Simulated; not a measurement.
Records of electronic-structure calculations.

```json
{"subject": "Lattice dynamics of MgO (Periclase, Fm-3m)", "lattice_ang": [[0.0, 2.0803, 2.0803], [2.0803, 0.0, 2.0803], [2.0803, 2.0803, 0.0]], "atoms": [["Mg", 0.0, 0.0, 0.0], ["O", 0.5, 0.5, 0.5]], "method": "DFT LDA, scalar-relativistic, plane waves, PAW; PAW set soft_1", "program": "unnamed code", "settings_of_one_run": "cutoff 420 eV, 8×8×8 k-mesh, 4×4×4 q-mesh, fixed occupations, PAW set soft 1", "cost": "4 runs, 45 s in all on 4 threads of Arm Neoverse V2, shared host (the runs of this entry)", "notes": "The database entry behind the starting cell differs from later determinations by our own check (about 0.1 % long). The PAW files were made for PBE and serve the other functionals too. With the macroscopic field of the longitudinal modes the top of the zone-centre spectrum lies at 714 cm⁻¹, against 407 cm⁻¹ without it. These are harmonic frequencies at zero temperature: anharmonic shifts, linewidths and thermal expansion are left out.", "results": {"space_group_after_relaxation_within_0p01_a": "Fm-3m", "volume_per_atom": "9.00 Å³", "gap_on_the_k_mesh": "5.03 eV", "highest_optical_mode_at_the_zone_centre_no_lo_to_term": "407 cm⁻¹", "top_of_the_zone_centre_spectrum_with_the_field": "714 cm⁻¹", "lowest_optical_zone_centre_mode": "407 cm⁻¹", "mean_high_frequency_dielectric_constant": "3.18", "mean_static_dielectric_constant": "9.80", "largest_born_charge_third_of_the_trace": "1.97 e", "lowest_mode_on_the_q_mesh_acoustic_modes_at_gamma_apart": "187 cm⁻¹", "highest_frequency_on_the_path_or_at_a_solved_wavevector": "714 cm⁻¹", "zero_point_energy_per_atom": "74.9 meV", "heat_capacity_at_300_k": "18.3 J/(mol atoms K)", "vibrational_entropy_at_300_k": "13.4 J/(mol atoms K)", "debye_temperature_second_moment": "778 K", "imaginary_modes_on_the_4x4x4_q_mesh": "none"}}
```

[Logs are printed without paths, hosts, clocks, repeated set-up lines and the standing remarks that a program may print on its own settings, such as how far it seeks lower states.]

[Hosts, paths, dates, database ids (printed as entryN), source tags and the programs' standing remarks are cut or masked in the printed files.]
